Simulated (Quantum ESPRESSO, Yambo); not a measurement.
# Excitons of AlP (F-43m): kernels and approximations, part 3 of 4

Wanted: excitons and ε₂ of AlP (F-43m), with cost.

Quantum ESPRESSO 7.5 and Yambo 5.3.0; PBE and many-body steps on it, plane waves. Known limits of the many-body steps: not at the basis limit; coarse k mesh; bindings not settled in the k mesh.

So far. Step 8 (Triplet (no exchange term)): The lowest triplet lies at 3.797 eV; without spin-orbit coupling triplets are dark, so no spectrum is read. Step 9 (Empty states on the mesh, 6×6×6 mesh, 13 bands): On this mesh the gap is 1.587 eV.

## Step 11: k mesh (6×6×6)

This step: Bethe-Salpeter equation on PBE with a scissors shift, plane waves, norm-conserving pseudopotentials.

The input, bse6.in:

```
optics
bss
bse
em1s
dipoles
rim_cut
RandQpts= 1000000
RandGvec= 1 RL
Chimod= "HARTREE"
BSKmod= "SEX"
BSEmod= "resonant"
BSSmod= "d"
BSENGexx= 20 Ry
BSENGBlk= 4 Ry
% BSEQptR
 1 | 1 |
%
% BSEBands
 2 | 8 |
%
% BEnRange
 0 | 6 | eV
%
% BDmRange
 0.1 | 0.1 | eV
%
BEnSteps= 121
% BLongDir
 1 | 0 | 0 |
%
% BndsRnXs
 1 | 13 |
%
NGsBlkXs= 4 Ry
% LongDrXs
 1 | 1 | 1 |
%
% KfnQP_E
 0.912 | 1.0 | 1.0 |
%
WRbsWF
FFTGvecs= 30 Ry
```

Run with:

```sh
> OMP_NUM_THREADS=1 mpirun -n 8 yambo -F bse6.in -J bse6 -C bse6 > bse6.log
```

Log:

```text
 Yambo, version 5.3.0

 [02] CORE Variables Setup
 =========================

  [... cell, symmetries and grids as in the set-up ...]

  [02.05] Energies & Occupations
  ==============================

  [X] === General ===
  [X] Electronic Temperature                        :  0.000000  0.000000 [eV K]
  [X] Bosonic    Temperature                        :  0.000000  0.000000 [eV K]
  [X] Finite Temperature mode                       : no
  [X] El. density                                   :  0.19520E+24 [cm-3]
  [X] Fermi Level                                   :  4.968685 [eV]

  [X] === Gaps and Widths ===
  [X] Conduction Band Min                           :  1.587493 [eV]
  [X] Valence Band Max                              :  0.000000 [eV]
  [X] Filled Bands                                  :   4
  [X] Empty Bands                                   :   5  13
  [X] Direct Gap                                    :  3.223031 [eV]
  [X] Direct Gap localized at k                     :  1
  [X] Indirect Gap                                  :  1.587493 [eV]
  [X] Indirect Gap between kpts                     :   1  13
  [X] Last valence band width                       :  2.646923 [eV]
  [X] 1st conduction band width                     :  2.715579 [eV]

 [03] Transferred momenta grid and indexing
 ==========================================

 [BZ sampling] Q-grid is User defined and/or read from the database

 IBZ Q-points                                      :  16
 BZ  Q-points                                      :  216

 K/Q-points units:
 rlu = crystal or reduced units; cc = cartesian coordinates; iku = interal k-units

 Q [ 1]         [rlu]:  0.000000  0.000000  0.000000
 Q [ 2]         [rlu]:  0.25979E-16  0.25979E-16  0.16667
[...]
X band range                                     :   1  13
  X e/h energy range                               : -1.000000 -1.000000 [eV]
  X Time ordering                                  : T
  X Hxc Kernel                                     : HARTREE
  X Drude frequency                                :  0.000000  0.000000
  X poles                                          :  100.0000 [o/o]
  RL vectors in the sum                            :   821
  [r,Vnl] included                                 : yes
  Field direction                                  :  0.577350E-5  0.577350E-5  0.577350E-5
  BZ energy Double Grid                            : no
  BZ energy DbGd points                            : 0
  BZ Q point size factor                           : -1.000000
  X Optical Averaged directions                    : none

 [08] Bethe Salpeter Equation driver
 ===================================

  [08.01] Bethe Salpeter Equation @q1
  ===================================

   [08.01.01] Transition pre-analysis @q1
   ======================================

   [08.01.02] Transition Groups build-up @q1
   =========================================

   [BSK] Transition groups (total):   64
   [BSK] Size (resonant):  2592
   [BSK]         (total):  2592
   [BSK] N. of matrices :  1

   [08.01.03] Loading Dipoles @q1
   ==============================

   [08.01.04] Independent Particles properties @q1
   ===============================================

   ==========================================================

   [BSE] Exchange components :   459
   [BSE] Correlation components :   51  229

    [08.01.05.01] Screened interaction header I/O
    =============================================

    [08.01.05.02] Main kernel loop
    ==============================

    [08.01.05.03] Wave-Function Phases
    ==================================

    [BSE] WF phases found       :  64.99256 [o/o]

   [08.01.06] BSE solver(s) @q1
   ============================

   [SLK-Digonalization]  Pools        :  2
   [SLK-Digonalization]  BLACS grid   :  2  2

   [08.01.07] Diago Solver @q1
   ===========================

 [11] Game Over & Game summary
```

8 MPI ranks of AMD EPYC 7B13 (Zen 3), shared host.

This step gave:

```yaml
transitions_in_the_window: 2592
direct_gap_of_the_transition_levels: 4.135 eV
lowest_state: 3.917 eV
first_strong_exciton_over_a_fiftieth_of_the_strongest_listed: 3.917 eV
binding_of_the_lowest_state_below_the_direct_gap: 0.2176 eV
coulomb_term_of_one_mesh_cell: 0.2380 eV
```

The binding is 0.91 times the screened Coulomb term of one mesh cell (0.24 eV), so it is not shown settled.

The lowest state lies at 3.917 eV, 0.218 eV under the direct gap.

The ε₂ has structure finer than the step of the table below, so its rows give means over 0.2 eV, whole bins alone (the curve runs from 0 to 6 eV). Peaks (eV: height): BSE 4.20: 50.5; no electron-hole interaction 5.45: 53.8.

Field along x; broadening 0.1 eV; transition window only. Limits: finite bands, cutoff and mesh; exciton not shown settled in the k mesh. ε₂ against photon energy; means over each step:

```
photon energy (eV)     BSE  no electron-hole interaction
               0.2  0.0894                        0.0673
               0.4  0.0980                        0.0728
               0.6   0.108                        0.0791
               0.8   0.120                        0.0862
               1.0   0.133                        0.0943
               1.2   0.149                         0.104
               1.4   0.169                         0.115
               1.6   0.193                         0.128
               1.8   0.222                         0.143
               2.0   0.259                         0.161
               2.2   0.307                         0.184
               2.4   0.370                         0.211
               2.6   0.457                         0.247
               2.8   0.581                         0.292
               3.0   0.770                         0.353
               3.2    1.08                         0.438
               3.4    1.67                         0.565
               3.6    3.13                         0.771
               3.8    9.36                          1.18
               4.0    20.8                          2.49
               4.2    42.7                          4.74
               4.4    27.9                          11.6
               4.6    25.3                          18.8
               4.8    25.9                          18.1
               5.0    25.5                          22.7
               5.2    20.0                          25.3
               5.4    7.14                          43.1
               5.6    4.68                          25.1
               5.8    4.80                          9.80
```

## Step 12: Triplet (no exchange term)

bse7.in, as its differences from bse6.in of step 11:

```diff
@@ -12,3 +12,3 @@
 BSSmod= "d"
-BSENGexx= 20 Ry
+BSENGexx= 1 RL
 BSENGBlk= 4 Ry
```

Run with:

```sh
> OMP_NUM_THREADS=1 mpirun -n 8 yambo -F bse7.in -J bse7,bse6_W -C bse7 > bse7.log
```

Log:

```text
 Yambo, version 5.3.0

 [02] CORE Variables Setup
 =========================

  [... cell, symmetries and grids as in the set-up ...]

  [02.05] Energies & Occupations
  ==============================

  [X] === General ===
  [X] Electronic Temperature                        :  0.000000  0.000000 [eV K]
  [X] Bosonic    Temperature                        :  0.000000  0.000000 [eV K]
  [X] Finite Temperature mode                       : no
  [X] El. density                                   :  0.19520E+24 [cm-3]
[...]
=========================================

  [WARNING] [r,Vnl^pseudo] included in position and velocity dipoles.

  [WARNING] In case H contains other non local terms, these are neglected

 [07] Static Dielectric Matrix
 =============================

    [08.01.05.02] Main kernel loop
    ==============================

    [08.01.05.03] Wave-Function Phases
    ==================================

    [BSE] WF phases found       :  64.99256 [o/o]

   [08.01.06] BSE solver(s) @q1
   ============================

   [SLK-Digonalization]  Pools        :  2
   [SLK-Digonalization]  BLACS grid   :  2  2

   [08.01.07] Diago Solver @q1
   ===========================

 [11] Game Over & Game summary
```

The lowest triplet lies at 3.900 eV; without spin-orbit coupling triplets are dark, so no spectrum is read.

## Step 13: Empty states on the mesh, 8×8×8 mesh, 13 bands

This step: Quantum ESPRESSO 7.5; DFT, PBE, plane waves, norm-conserving pseudopotentials.

The input, pw.in:

```
&control
  calculation = 'nscf'
  prefix = 'x'
  outdir = 'o'
  pseudo_dir = 'pseudo'
/
&system
  ibrav = 0
  nat = 2
  ntyp = 2
  ecutwfc = 36.0
  nbnd = 13
  force_symmorphic = .true.
/
&electrons
  conv_thr = 1e-9
  electron_maxstep = 80
  diago_full_acc = .true.
  diago_thr_init = 5e-6
/
ATOMIC_SPECIES
  Al 26.982 Al.upf
  P 30.974 P.upf
CELL_PARAMETERS angstrom
  -0.0000000000 2.7364837130 2.7364837130
  2.7364837130 -0.0000000000 2.7364837130
  2.7364837130 2.7364837130 -0.0000000000
ATOMIC_POSITIONS crystal
  Al 0.0000000000 0.0000000000 0.0000000000
  P 0.7500000000 0.7500000000 0.7500000000
K_POINTS automatic
  8 8 8 0 0 0
```

Run with:

```sh
> OMP_NUM_THREADS=1 mpirun -n 8 pw.x -nk 4 -in pw.in > pw.out
```

Log:

```text
[banner, memory and clock lines left out]
Program PWSCF v.7.5 starts

     Atomic positions and unit cell read from directory:
     o/x.save/

     Message from routine setup:
     using ibrav=0 with symmetry is DISCOURAGED, use correct ibrav instead

     bravais-lattice index     =            0
     lattice parameter (alat)  =       7.3132  a.u.
     unit-cell volume          =     276.5701 (a.u.)^3
     number of atoms/cell      =            2
     number of atomic types    =            2
     number of electrons       =         8.00
[...]
13.7753  13.7753  15.2140  17.2057  17.2057

          k = 0.0884 0.0884-0.0884 (   986 PWs)   bands (ev):

    -6.3292   3.7458   4.8213   4.8213   8.6261   9.7975   9.7975  10.0240
    13.2943  13.2943  15.8515  16.7495  18.3501

          k = 0.1768 0.1768-0.1768 (   989 PWs)   bands (ev):

    -5.8486   1.8050   4.5283   4.5283   8.2593  10.1033  10.1033  11.8463
    13.2734  13.2734  15.3140  18.5899  20.5528

          k = 0.2652 0.2652-0.2652 (  1008 PWs)   bands (ev):

     [... further k-points ...]

     highest occupied, lowest unoccupied level (ev):     4.9687    6.5562

     XML data file, pseudopotentials, collected wavefunctions
```

Wall time 1.3 s (8 MPI ranks); peak memory 0.05 GiB; 9 s of CPU time.

This step gave:

```
gap                                                           : 1.587 eV
k of the valence top                                          : 0, 0, 0
k of the conduction bottom                                    : 0, -0.5, -0.5
least direct gap                                              : 3.223 eV
k points computed                                             : 29
lowest point of the top converged band, above the valence top : 12.24 eV
```

On this mesh the gap is 1.587 eV.

## Step 14: Conversion and set-up

This step: Yambo 5.3.0; conversion and set-up on PBE, plane waves, norm-conserving pseudopotentials.

Run with:

```sh
> (cd o/x.save; p2y > p2y.log; mv SAVE ../..); yambo > setup.log
```

Log:

```text
 Yambo, version 5.3.0

 [02] CORE Variables Setup
 =========================

  [02.01] Unit cells
  ==================

  Cell kind             :  FCC
  Atoms in the cell     :  Al  P
  number of Al atoms    :  1
  number of P  atoms    :  1

  List of atomic masses
  Mass of Al    :  26.98200
  Mass of P     :  30.97400

  List of atomic coordinates    : [cc]
  Al1       :  0.000000  0.000000  0.000000  order 1
  P1       :  7.756807  7.756807  7.756807  order 2

  Alat factors          :  5.171205  5.171205  5.171205 [a.u.]
  Direct lattice volume :  276.5701 [a.u.]
[...]
Q [ 1]         [rlu]:  0.000000  0.000000  0.000000
 Q [ 2]         [rlu]: -0.90702E-17 -0.90702E-17  0.12500
 Q [ 3]         [rlu]: -0.18140E-16 -0.18140E-16  0.25000
[...]
Q [ 8]         [rlu]:  0.47031E-17  0.12500      0.37500
 Q [ 9]         [rlu]: -0.13333E-16  0.12500      0.50000
 Q [10]         [rlu]: -0.94062E-17  0.12500     -0.37500
     [... 17 further rows ...]
 Q [28]         [rlu]:  0.125000 -0.500000 -0.375000
 Q [29]         [rlu]:  0.250000 -0.500000 -0.250000

  [03.01] X indexes
  =================

   [03.01.01] Sigma indexes
   ========================

 [06] Game Over & Game summary
```

## Step 15: k mesh (8×8×8)

This step: Bethe-Salpeter equation on PBE with a scissors shift, plane waves, norm-conserving pseudopotentials.

bse9.in, as its differences from bse7.in of step 12:

```diff
@@ -12,3 +12,3 @@
 BSSmod= "d"
-BSENGexx= 1 RL
+BSENGexx= 20 Ry
 BSENGBlk= 4 Ry
@@ -18,3 +18,3 @@
 % BSEBands
- 2 | 8 |
+ 2 | 6 |
 %
```

Run with:

```sh
> OMP_NUM_THREADS=1 mpirun -n 8 yambo -F bse9.in -J bse9 -C bse9 > bse9.log
```

Log:

```text
 Yambo, version 5.3.0

 [02] CORE Variables Setup
 =========================

  [... cell, symmetries and grids as in the set-up ...]

  [02.05] Energies & Occupations
  ==============================

  [X] === General ===
  [X] Electronic Temperature                        :  0.000000  0.000000 [eV K]
  [X] Bosonic    Temperature                        :  0.000000  0.000000 [eV K]
  [X] Finite Temperature mode                       : no
  [X] El. density                                   :  0.19520E+24 [cm-3]
[...]
==========================================================

   [BSE] Exchange components :   459
   [BSE] Correlation components :    51   331

    [08.01.05.01] Screened interaction header I/O
    =============================================

    [08.01.05.02] Main kernel loop
    ==============================

    [08.01.05.03] Wave-Function Phases
    ==================================

    [BSE] WF phases found       :  76.60920 [o/o]

   [08.01.06] BSE solver(s) @q1
   ============================

   [SLK-Digonalization]  Pools        :  2
   [SLK-Digonalization]  BLACS grid   :  2  2

   [08.01.07] Diago Solver @q1
   ===========================

 [11] Game Over & Game summary
```

Hardware: 8 MPI ranks.

Numbers from this step:

| Quantity | Value |
| --- | --- |
| transitions in the window | 3072 |
| direct gap of the transition levels | 4.135 eV |
| lowest state | 3.962 eV |
| first strong exciton (over a fiftieth of the strongest listed) | 3.962 eV |
| binding of the lowest state below the direct gap | 0.1727 eV |
| Coulomb term of one mesh cell | 0.1924 eV |

The binding is 0.90 times the screened Coulomb term of one mesh cell (0.19 eV), so it is not shown settled.

The lowest state lies at 3.962 eV, 0.173 eV under the direct gap.

The ε₂ has structure finer than the step of the table below, so its rows give means over 0.2 eV, whole bins alone (the curve runs from 0 to 6 eV). Peaks (eV: height): BSE 4.25: 35.2, 4.90: 36.7; no electron-hole interaction 5.30: 42.9.

Field along x; broadening 0.1 eV; transition window only. Limits: finite bands, cutoff and mesh; exciton not shown settled in the k mesh. The ε₂ by photon energy; means over each step:

```
photon energy (eV)     BSE  no electron-hole interaction
               0.2  0.0716                        0.0549
               0.4  0.0783                        0.0594
               0.6  0.0860                        0.0644
               0.8  0.0950                        0.0701
               1.0   0.106                        0.0767
               1.2   0.118                        0.0842
               1.4   0.133                        0.0930
               1.6   0.151                         0.103
               1.8   0.173                         0.115
               2.0   0.200                         0.130
               2.2   0.234                         0.147
               2.4   0.279                         0.169
               2.6   0.340                         0.196
               2.8   0.423                         0.231
               3.0   0.544                         0.276
               3.2   0.733                         0.339
               3.4    1.06                         0.429
               3.6    1.73                         0.569
               3.8    3.83                         0.825
               4.0    9.53                          1.53
               4.2    26.8                          2.84
               4.4    29.2                          7.19
               4.6    24.3                          12.7
               4.8    30.5                          13.4
               5.0    27.8                          16.7
               5.2    11.6                          33.7
               5.4    7.23                          32.5
               5.6    4.84                          16.0
               5.8    5.21                          8.40
```

The window of bands is narrower than in the first exciton run, so this row is not like for like with it.

The program warns that the window of bands cuts a degenerate level, which breaks the symmetry of states and spectrum.

## Step 16: Triplet (no exchange term)

bse10.in, as its differences from bse9.in of step 15:

```diff
@@ -12,3 +12,3 @@
 BSSmod= "d"
-BSENGexx= 20 Ry
+BSENGexx= 1 RL
 BSENGBlk= 4 Ry
```

Run with:

```sh
> OMP_NUM_THREADS=1 mpirun -n 8 yambo -F bse10.in -J bse10,bse9_W -C bse10 > bse10.log
```

Log:

```text
 Yambo, version 5.3.0

 [02] CORE Variables Setup
 =========================

  [... cell, symmetries and grids as in the set-up ...]

  [02.05] Energies & Occupations
  ==============================

  [X] === General ===
  [X] Electronic Temperature                        :  0.000000  0.000000 [eV K]
  [X] Bosonic    Temperature                        :  0.000000  0.000000 [eV K]
  [X] Finite Temperature mode                       : no
  [X] El. density                                   :  0.19520E+24 [cm-3]
[...]
=========================================

  [WARNING] [r,Vnl^pseudo] included in position and velocity dipoles.

  [WARNING] In case H contains other non local terms, these are neglected

 [07] Static Dielectric Matrix
 =============================

    [08.01.05.02] Main kernel loop
    ==============================

    [08.01.05.03] Wave-Function Phases
    ==================================

    [BSE] WF phases found       :  76.60920 [o/o]

   [08.01.06] BSE solver(s) @q1
   ============================

   [SLK-Digonalization]  Pools        :  2
   [SLK-Digonalization]  BLACS grid   :  2  2

   [08.01.07] Diago Solver @q1
   ===========================

 [11] Game Over & Game summary
```

The lowest triplet lies at 3.956 eV; without spin-orbit coupling triplets are dark, so no spectrum is read.

The program warns that the window of bands cuts a degenerate level, which breaks the symmetry of states and spectrum.

## Step 17: Empty states on the mesh, 10×10×10 mesh, 13 bands

This step: Quantum ESPRESSO 7.5; DFT, PBE, plane waves, norm-conserving pseudopotentials.

Changes to pw.in since step 13:

```diff
@@ -31,2 +31,2 @@
 K_POINTS automatic
-  8 8 8 0 0 0
+  10 10 10 0 0 0
```

Run with:

```sh
> OMP_NUM_THREADS=1 mpirun -n 8 pw.x -nk 4 -in pw.in > pw.out
```

Log:

```text
[banner, memory and clock lines left out]
Program PWSCF v.7.5 starts

     Atomic positions and unit cell read from directory:
     o/x.save/

     Message from routine setup:
     using ibrav=0 with symmetry is DISCOURAGED, use correct ibrav instead

     bravais-lattice index     =            0
     lattice parameter (alat)  =       7.3132  a.u.
     unit-cell volume          =     276.5701 (a.u.)^3
     number of atoms/cell      =            2
     number of atomic types    =            2
     number of electrons       =         8.00
[...]
13.7753  13.7753  15.2140  17.2057  17.2057

          k = 0.0707 0.0707-0.0707 (   980 PWs)   bands (ev):

    -6.3902   4.1110   4.8704   4.8704   8.6015   9.7079   9.7080   9.7730
    13.4188  13.4189  15.7004  16.8012  17.9808

          k = 0.1414 0.1414-0.1414 (   989 PWs)   bands (ev):

    -6.0726   2.5753   4.6474   4.6474   8.4421  10.0426  10.0426  11.0860
    13.1148  13.1148  15.5984  17.6163  19.6590

          k = 0.2121 0.2121-0.2121 (  1002 PWs)   bands (ev):

     [... further k-points ...]

     highest occupied, lowest unoccupied level (ev):     4.9687    6.5562

     XML data file, pseudopotentials, collected wavefunctions
```

It took 1.5 s on 8 MPI ranks; peak memory 0.05 GiB; 11 s of CPU time.

Numbers from this step:

- gap: 1.587 eV
- k of the valence top: 0, 0, 0
- k of the conduction bottom: 0, -0.5, -0.5
- least direct gap: 3.223 eV
- k points computed: 47
- lowest point of the top converged band, above the valence top: 12.24 eV

On this mesh the gap is 1.587 eV.

(Part 3 of 4 ends here.)

[Paths, hosts, dates, memory and timing lines, banners, echoed tables and standing remarks are left out of the program output.]

[Logs are printed without paths, hosts, clocks, repeated set-up lines and the standing remarks that a program may print on its own settings, such as how far it seeks lower states.]

[Runs of the session that timed out or met a known fault of the program may be left out.]

[Hosts, paths, dates, database ids (printed as entryN), source tags and the programs' standing remarks are cut or masked in the printed files.]
